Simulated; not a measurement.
## V_Ga-H1 in GaP (F-43m), charge −2

Wanted: the geometry of V_Ga-H1 at charge −2 in GaP (F-43m), and the states that it brings. We take a cell of 64 host atoms with 1 Ga taken out and 1 H put in.

Calculated with an electronic-structure code; plane-wave PAW DFT, PBE; relaxation and single points of a defect supercell at fixed charge in a uniform background.

## Step 1: Set-up

The cell holds 64 atoms: 31 Ga, 32 P and 1 H. Cell: a = 11.012 Å, b = 11.012 Å, c = 11.012 Å, α = 90.0°, β = 90.0°, γ = 90.0°. It derives from GaP (space group F-43m). Nearest the centre at fractional (0.500, 0.500, 0.500): H64 at 0.94 Å, P31 at 2.38 Å, P46 at 2.38 Å, P53 at 2.38 Å, P8 at 2.38 Å, Ga34 at 3.89 Å, Ga12 at 3.89 Å, Ga19 at 3.89 Å. The cell carries charge −2.

Screening for the image-charge correction: ε∞ = 10.63, ε0 = 12.86, from a response run on this crystal (DFPT, PBE) at that run's own cell.

The cell's shortest repeat is 11.0 Å.

## Step 2: Relaxation, PBE

Each atom starts 0.05 Å or so off its site in a random direction: a symmetric start keeps its symmetry, and would miss off-centre moves and Jahn–Teller distortions. Forces are taken at the zone centre alone. The cell holds 2 electrons more than the neutral one, with a uniform background that keeps it neutral on the whole.

File qm2.relax_smeared/input.yaml:

```yaml
crystal:
  lattice:
    - [11.01196805, 0.0, 0.0]
    - [0.0, 0.0, -11.01196805]
    - [0.0, 11.01196805, 0.0]
  atoms:
    - { symbol: Ga, position: [0.0, 0.0, 0.0] }
    - { symbol: Ga, position: [0.0, 0.25, 0.25] }
    - { symbol: Ga, position: [0.25, 0.0, 0.25] }
    - { symbol: Ga, position: [0.25, 0.25, 0.0] }
    - { symbol: P, position: [0.125, 0.125, 0.375] }
    - { symbol: P, position: [0.125, 0.375, 0.125] }
    - { symbol: P, position: [0.375, 0.125, 0.125] }
    - { symbol: P, position: [0.375, 0.375, 0.375] }
    - { symbol: Ga, position: [0.0, 0.0, 0.5] }
    - { symbol: Ga, position: [0.0, 0.25, 0.75] }
    - { symbol: Ga, position: [0.25, 0.0, 0.75] }
    - { symbol: Ga, position: [0.25, 0.25, 0.5] }
    - { symbol: P, position: [0.125, 0.125, 0.875] }
    - { symbol: P, position: [0.125, 0.375, 0.625] }
    - { symbol: P, position: [0.375, 0.125, 0.625] }
    - { symbol: P, position: [0.375, 0.375, 0.875] }
    - { symbol: Ga, position: [0.0, 0.5, 0.0] }
    - { symbol: Ga, position: [0.0, 0.75, 0.25] }
    - { symbol: Ga, position: [0.25, 0.5, 0.25] }
    - { symbol: Ga, position: [0.25, 0.75, 0.0] }
    - { symbol: P, position: [0.125, 0.625, 0.375] }
    - { symbol: P, position: [0.125, 0.875, 0.125] }
    - { symbol: P, position: [0.375, 0.625, 0.125] }
    - { symbol: P, position: [0.375, 0.875, 0.375] }
    - { symbol: Ga, position: [0.0, 0.5, 0.5] }
    - { symbol: Ga, position: [0.0, 0.75, 0.75] }
    - { symbol: Ga, position: [0.25, 0.5, 0.75] }
    - { symbol: Ga, position: [0.25, 0.75, 0.5] }
    - { symbol: P, position: [0.125, 0.625, 0.875] }
    - { symbol: P, position: [0.125, 0.875, 0.625] }
    - { symbol: P, position: [0.375, 0.625, 0.625] }
    - { symbol: P, position: [0.375, 0.875, 0.875] }
    - { symbol: Ga, position: [0.5, 0.0, 0.0] }
    - { symbol: Ga, position: [0.5, 0.25, 0.25] }
    - { symbol: Ga, position: [0.75, 0.0, 0.25] }
    - { symbol: Ga, position: [0.75, 0.25, 0.0] }
    - { symbol: P, position: [0.625, 0.125, 0.375] }
    - { symbol: P, position: [0.625, 0.375, 0.125] }
    - { symbol: P, position: [0.875, 0.125, 0.125] }
    - { symbol: P, position: [0.875, 0.375, 0.375] }
    - { symbol: Ga, position: [0.5, 0.0, 0.5] }
    - { symbol: Ga, position: [0.5, 0.25, 0.75] }
    - { symbol: Ga, position: [0.75, 0.0, 0.75] }
    - { symbol: Ga, position: [0.75, 0.25, 0.5] }
    - { symbol: P, position: [0.625, 0.125, 0.875] }
    - { symbol: P, position: [0.625, 0.375, 0.625] }
    - { symbol: P, position: [0.875, 0.125, 0.625] }
    - { symbol: P, position: [0.875, 0.375, 0.875] }
    - { symbol: Ga, position: [0.5, 0.5, 0.0] }
    - { symbol: Ga, position: [0.5, 0.75, 0.25] }
    - { symbol: Ga, position: [0.75, 0.5, 0.25] }
    - { symbol: Ga, position: [0.75, 0.75, 0.0] }
    - { symbol: P, position: [0.625, 0.625, 0.375] }
    - { symbol: P, position: [0.625, 0.875, 0.125] }
    - { symbol: P, position: [0.875, 0.625, 0.125] }
    - { symbol: P, position: [0.875, 0.875, 0.375] }
    - { symbol: Ga, position: [0.5, 0.75, 0.75] }
    - { symbol: Ga, position: [0.75, 0.5, 0.75] }
    - { symbol: Ga, position: [0.75, 0.75, 0.5] }
    - { symbol: P, position: [0.625, 0.625, 0.875] }
    - { symbol: P, position: [0.625, 0.875, 0.625] }
    - { symbol: P, position: [0.875, 0.625, 0.625] }
    - { symbol: P, position: [0.875, 0.875, 0.875] }
    - { symbol: H, position: [0.450904, 0.450904, 0.450904] }
  host:
    repeats: [2, 2, 2]
    atoms:
      - { symbol: Ga, position: [0.0, 0.0, 0.0] }
      - { symbol: Ga, position: [0.0, 0.5, 0.5] }
      # ... 6 more atoms of the perfect host
total_charge: -2
basis:
  ecutwfc: 420
  xc_grid: 2
hamiltonian:
  xc: pbe
kpoints:
  mp_grid: { grid: [1, 1, 1] }
scf:
  occupations: { method: fermi_dirac, width: 0.01 }
  max_iter: 80
output:
  forces: true
  charged_corrections:
    epsilon: 10.63
    static_epsilon: 12.86
    defect_position: [0.5, 0.5, 0.5]
relax:
  f_tol: 0.01
  max_steps: 80
  random_displacement: { amplitude: 0.05, seed: 4443 }
checkpoint:
  write: "../qm2.relax_smeared.run"
  compress: false
  write_wavefunctions: true
  write_every: 100000
```

Launch:

```console
$ dft run input.yaml --threads 4 --pin off --max-ram 7536MiB --backend cpu --events-out ev --progress --plain --runs-dir out
```

Numbers of over 12 decimals in the logs are rounded to 6 here.

What it wrote:

```text
[... repeated set-up lines and file paths are left out, and long positions are rounded to six places ...]
Engine: dft, aarch64-unknown-linux-gnu
Pseudopotentials: kind: paw
Pseudopotential: Ga, paw, valence charge 13, recommended cutoff 420 eV (normal), Ga.paw
Pseudopotential: P, paw, valence charge 5, recommended cutoff 420 eV (normal), P.paw
Pseudopotential: H, paw, valence charge 1, recommended cutoff 420 eV (normal), H.paw
Functional definition: PBE
  parameter kappa = 0.804
  parameter beta = 0.066725
  exchange = pbe_x(kappa = kappa, mu = beta*pi^2/3)
  correlation = pbe_c(beta = beta)
Crystal: 64 atoms, lattice volume = 1335.349 Å³
Basis set: ecut = 420 eV, 26001 PW (Γ), exchange–correlation on 150×150×150 points (8 copies of the dense FFT grid, shifted against one another)
Bands: 347, of which v1, the nominal top of the filled ones, is band 283 counted from 1 (282 counted from 0)
Symmetry: 1 space group operations
k-points: 1
Non-local potential: Ga, projectors of the file, l = 0: 2, l = 1: 2, l = 2: 3, l = 3: 1
Non-local potential: P, projectors of the file, l = 0: 2, l = 1: 2, l = 2: 2
Non-local potential: H, projectors of the file, l = 0: 2, l = 1: 1
PAW form: soft (Blöchl's): semilocal exchange-correlation on the pseudo side does not see the compensation charge
PAW one-centre angular grid: Ga, 590 points (default); XC on 64 Gauss nodes
PAW one-centre angular grid: P, 110 points (default); XC on 64 Gauss nodes
PAW one-centre angular grid: H, 110 points (default); XC on 64 Gauss nodes
Initial density: superposition of atomic densities (neutral atoms scaled as one to the charged cell's electrons: chi_scale 0, normalization atom), corrected by the library's trained network
Initial wavefunctions: pseudopotential atomic-orbital guess
Functional: x = pbe(κ = 0.804, μ = 0.219515), c = pbe(β = 0.066725)
SCF iter   1: F=—  HF=-141476.830220 eV  |F-HF|=—  |Δ(HF+E_count)|=         —  Δρ=1.23e-2  dr2=2.40e0  ethr=1.77e-3  ⟨swp⟩=8.0  Hψ=1425  notcnv=0  defer=6
preconditioner: auto → Resta (q_TF=auto, 2.365 Å⁻¹)  ε∞=4.2  [insulator: Δε(μ)=1.116 eV  Ē_g=13.423 eV  σ=0.010 eV  W_gap=1.00  n_scr=304 (ndim 8)  ℏωp=24.2 eV  f_vac=0.016  D(μ)=0.00/eV (n_scr^D=0)  ε∞_Penn≈4.2]
SCF iter   2: F=—  HF=-141476.097568 eV  |F-HF|=—  |Δ(HF+E_count)|=   7.33e-1  Δρ=2.84e-3  dr2=1.51e-1  ethr=4.24e-4  ⟨swp⟩=3.0  Hψ=701  notcnv=0  defer=53
SCF iter   3: F=—  HF=-141476.000698 eV  |F-HF|=—  |Δ(HF+E_count)|=   9.69e-2  Δρ=1.93e-3  dr2=5.76e-2  ethr=2.66e-5  ⟨swp⟩=3.0  Hψ=592  notcnv=0  defer=53
SCF iter   4: F=—  HF=-141475.986920 eV  |F-HF|=—  |Δ(HF+E_count)|=   1.38e-2  Δρ=5.40e-4  dr2=3.73e-3  ethr=1.02e-5  ⟨swp⟩=3.0  Hψ=599  notcnv=0  defer=53
SCF iter   5: F=—  HF=-141475.990164 eV  |F-HF|=—  |Δ(HF+E_count)|=   3.24e-3  Δρ=2.33e-4  dr2=7.58e-4  ethr=6.59e-7  ⟨swp⟩=3.0  Hψ=590  notcnv=0  defer=53
SCF iter   6: F=—  HF=-141475.989656 eV  |F-HF|=—  |Δ(HF+E_count)|=   5.08e-4  Δρ=4.66e-5  dr2=5.87e-5  ethr=1.34e-7  ⟨swp⟩=2.0  Hψ=630  notcnv=0  defer=53
SCF iter   7: F=—  HF=-141475.989671 eV  |F-HF|=—  |Δ(HF+E_count)|=   1.49e-5  Δρ=2.11e-5  dr2=9.29e-6  ethr=1.04e-8  ⟨swp⟩=3.0  Hψ=570  notcnv=0  defer=53
SCF iter   8: F=—  HF=-141475.989681 eV  |F-HF|=—  |Δ(HF+E_count)|=   9.91e-6  Δρ=1.52e-5  dr2=3.10e-6  ethr=4.42e-10  ⟨swp⟩=5.0  Hψ=1414  notcnv=0
SCF iter   9: F=-141475.989680 eV  HF=-141475.989680 eV  |F-HF|=3.46e-8  |Δ(HF+E_count)|=   1.35e-6  Δρ=3.19e-6  dr2=2.10e-7  ethr=4.42e-10  ⟨swp⟩=4.0  Hψ=1200  notcnv=0
SCF 1 converged in 9 iterations: F = -141475.989680 eV  dr2 = 2.10e-7
  greatest PAW one-centre occupation: 0.995 electrons in one spin orbital (limit 2), on the Ga atom at site 27 (counted from 0), in its partial waves of l = 2
relax step   1: F+E_penalty+E_count = -141475.98967978 eV  Δ(F+E_penalty+E_count) = +0.000e0 eV  max|allowed force component| = 1.041e0 eV/Å  Δτ_max = 0.0000 Å  (9 SCF iters, dr2 threshold 2.50e-6 eV, accepted)
[... the SCF cycles and remarks between the steps are left out from here to the last step ...]
relax step   2: F+E_penalty+E_count = -141477.18386388 eV  Δ(F+E_penalty+E_count) = -1.194e0 eV  max|allowed force component| = 3.442e-1 eV/Å  Δτ_max = 0.1950 Å  (6 SCF iters, dr2 threshold 6.77e-5 eV, accepted)
relax step   3: F+E_penalty+E_count = -141477.31946384 eV  Δ(F+E_penalty+E_count) = -1.356e-1 eV  max|allowed force component| = 9.989e-2 eV/Å  Δτ_max = 0.0777 Å  (6 SCF iters, dr2 threshold 7.40e-6 eV, accepted)
relax step   4: F+E_penalty+E_count = -141477.32417848 eV  Δ(F+E_penalty+E_count) = -4.715e-3 eV  max|allowed force component| = 1.184e-2 eV/Å  Δτ_max = 0.0211 Å  (5 SCF iters, dr2 threshold 8.40e-7 eV, accepted)
SCF iter   1: F=—  HF=-141477.325232 eV  |F-HF|=—  |Δ(HF+E_count)|=         —  Δρ=1.54e-4  dr2=1.73e-4  ethr=3.21e-7  ⟨swp⟩=5.0  Hψ=870  notcnv=0  defer=53
SCF iter   2: F=—  HF=-141477.325214 eV  |F-HF|=—  |Δ(HF+E_count)|=   1.87e-5  Δρ=8.30e-5  dr2=4.90e-5  ethr=3.05e-8  ⟨swp⟩=2.0  Hψ=472  notcnv=0  defer=53
SCF iter   3: F=—  HF=-141477.324392 eV  |F-HF|=—  |Δ(HF+E_count)|=   8.21e-4  Δρ=9.43e-6  dr2=1.21e-6  ethr=8.65e-9  ⟨swp⟩=2.0  Hψ=421  notcnv=0  defer=53
SCF iter   4: F=—  HF=-141477.324392 eV  |F-HF|=—  |Δ(HF+E_count)|=   1.72e-7  Δρ=4.40e-6  dr2=2.07e-7  ethr=2.14e-10  ⟨swp⟩=3.0  Hψ=586  notcnv=0  defer=53
SCF iter   5: F=-141477.324392 eV  HF=-141477.324392 eV  |F-HF|=2.29e-8  |Δ(HF+E_count)|=   8.36e-8  Δρ=1.50e-6  dr2=3.04e-8  ethr=1.77e-11  ⟨swp⟩=5.0  Hψ=1233  notcnv=0
SCF 5 converged in 5 iterations: F = -141477.324392 eV  dr2 = 3.04e-8
relax step   5: F+E_penalty+E_count = -141477.32439221 eV  Δ(F+E_penalty+E_count) = -2.137e-4 eV  max|allowed force component| = 4.000e-3 eV/Å  Δτ_max = 0.0036 Å  (5 SCF iters, accepted)
NSCF: frozen V_eff on 1 k-points
the band table was solved once a step of the walk had ended and its energy, with any forces and stress, was formed, with the checks that follow a solve (1420 applications of the Hamiltonian). They found nothing against the state; [...]
SCF converged after 5 iterations
Free energy (F): -141477.324392 eV
Harris-Foulkes:  -141477.324392 eV  (|F-HF|=2.29e-8)
Internal energy: -141477.324392 eV  (E = F + TS)
E sigma→0 (E₀):  -141477.324392 eV
Fermi energy:    7.485980 eV
--- Per-component energies (eV) ---
  E_band       = -2048.947067
  E_kinetic    = 5863.826229
  E_local      = -69913.494944  (includes V_loc(G=0)·N_el)
  E_nonlocal   = 14271.743284
  E_hartree    = 32259.974519
  E_xc         = -4126.908572
  E_vxc        = -3764.935294  (∫ρ·V_xc dr)
  E_paw        = -79896.080469  (= ΣΔE_a)
  E_vpaw       = -13026.031286  (= ΣTr[D̂ρ^β])
  E_aug_tail   = -0.004102  (compensation charges beyond the density's cutoff)
  E_ewald      = -39936.380338
  E_smearing   = -0.000000  (= −TS)
  E_closure    = 0.000000  (closes the sum)
  E_deformation_potential = -25.721651  (in the stress; not in F)
  Σ components = -141477.324392   (vs F -141477.324392, Δ=0.00e0)
--- Forces (eV/Å), atoms counted from 1 ---
  atom   1  Ga     0.00020902     0.00010569     0.00073891
  atom   2  Ga    -0.00000541     0.00106505     0.00043842
  [... 5 atoms left out ...]
  atom   8  P     -0.00090536    -0.00019944     0.00082922
  [... 18 atoms left out ...]
  atom  27  Ga     0.00079879     0.00103853     0.00076161
  atom  28  Ga     0.00003310     0.00021031     0.00010792
  [... 2 atoms left out ...]
  atom  31  P      0.00257831    -0.00077098     0.00016348
  [... 2 atoms left out ...]
  atom  34  Ga    -0.00061625    -0.00050139     0.00072747
  [... 7 atoms left out ...]
  atom  42  Ga    -0.00027371    -0.00087189    -0.00217873
  [... 1 atom left out ...]
  atom  44  Ga     0.00030709     0.00044318    -0.00195440
  [... 1 atom left out ...]
  atom  46  P     -0.00068421    -0.00053748    -0.00063154
  [... 6 atoms left out ...]
  atom  53  P      0.00269821     0.00126625    -0.00091088
  [... 10 atoms left out ...]
  atom  64  H     -0.00016423    -0.00034452    -0.00162355
  max |Σ_I F_I| component: 3.13e-5 eV/Å
--- Charged-cell corrections in eV (Makov–Payne, q = -2.000 e, ε = 12.860) ---
  F (periodic)     = -141477.324392  (uncorrected; the corrections below are reported, never added to it)
  E_corr1          = +0.577007  (monopole, q²α_M/2εL)
  F Makov-Payne    = -141476.747386  (F + E_corr1; no measured alignment; for a localised charge, not one spread in a band: unchecked)
  no potential alignment in this run, which stands beside a crystal: run the host's input off dft write-host-input, and read the two finished runs by dft place-levels (neither reads a slab, a wire or a sheet, whose cell leaves a vacuum)
--- Band table (eV) ---
  k-point 0: bands = ["-8.1922", "-8.1921", "-8.1793", "-8.1779", [... 339 left out ...] "12.1176", "12.1390", "12.1391", "12.1716"]
--- Relaxed structure (5 steps of the walk, 5 accepted, 0 SCFs on fresh bases) ---
  F+E_penalty+E_count = -141477.32439221 eV   max|allowed force component| = 4.000e-3 eV/Å
  atoms:
    - { symbol: Ga, position: [0.000628, 4.612363627081041e-5, 0.000257] }
    - { symbol: Ga, position: [-0.000362, 0.251680, 0.251882] }
    [... 5 atoms left out ...]
    - { symbol: P, position: [0.365802, 0.365161, 0.365454] }
    [... 18 atoms left out ...]
    - { symbol: Ga, position: [0.255530, 0.507767, 0.746839] }
    - { symbol: Ga, position: [0.255623, 0.746614, 0.507965] }
    [... 2 atoms left out ...]
    - { symbol: P, position: [0.382676, 0.616194, 0.616459] }
    [... 2 atoms left out ...]
    - { symbol: Ga, position: [0.504262, 0.247425, 0.247662] }
    [... 7 atoms left out ...]
    - { symbol: Ga, position: [0.508333, 0.255013, 0.746843] }
    [... 1 atom left out ...]
    - { symbol: Ga, position: [0.747197, 0.254992, 0.507965] }
    [... 1 atom left out ...]
    - { symbol: P, position: [0.616815, 0.382124, 0.616438] }
    [... 6 atoms left out ...]
    - { symbol: P, position: [0.616691, 0.616142, 0.382375] }
    [... 10 atoms left out ...]
    - { symbol: H, position: [0.440302, 0.439518, 0.440065] }
```

Run time: 65 s. Hardware: 4 threads of Arm Neoverse V1, shared host; peak memory 1.6 GiB.

Step by step:

```tsv
step	energy less that of the first step (eV)	largest force component (eV/Å)
1	0.0000	1.0407
2	-1.1942	0.3442
3	-1.3298	0.0999
4	-1.3345	0.0118
5	-1.3347	0.0040
```

The atoms that moved most (Å, from the sites as typed, ahead of the random displacement, the mean shift of all atoms taken out):

```tsv
atom	dx	dy	dz	length
H64	-0.119	-0.117	0.121	0.206
P8	-0.103	-0.103	0.104	0.179
P53	-0.093	0.083	0.093	0.156
P46	-0.092	-0.092	-0.083	0.155
P31	0.083	-0.092	0.092	0.154
Ga50	0.090	0.059	0.032	0.113
Ga42	0.090	-0.033	-0.060	0.113
Ga51	-0.033	0.060	-0.090	0.113
```

The largest force component ends at 0.0040 eV/Å, within the tolerance of 0.01 eV/Å. The energy fell by 1.33 eV, counted from the randomly displaced start.

The atoms nearest to the centre after the run:

```tsv
atom	distance (Å)
H64	1.145
P31	2.225
P53	2.228
P46	2.232
P8	2.566
Ga57	3.807
Ga59	3.810
Ga58	3.812
Ga28	3.824
Ga27	3.827
Ga50	3.828
Ga42	3.831
Ga51	3.831
Ga44	3.834
```

Neighbours of the added atoms: H64: P8 1.42, P46 2.82, P53 2.82 Å.

(Part 1 of 2 ends here.)

[Logs are printed without paths, hosts, clocks, repeated set-up lines and the standing remarks that a program may print on its own settings, such as how far it seeks lower states.]

[Hosts, paths, dates, database ids (printed as entryN), source tags and the programs' standing remarks are cut or masked in the printed files.]

[A defect's name tells the site on which it was built; relaxed atoms can leave that site.]

[For some hosts the program warned that the k-mesh of the response run may be too coarse for force constants and the static dielectric constant; such warnings are not shown here.]
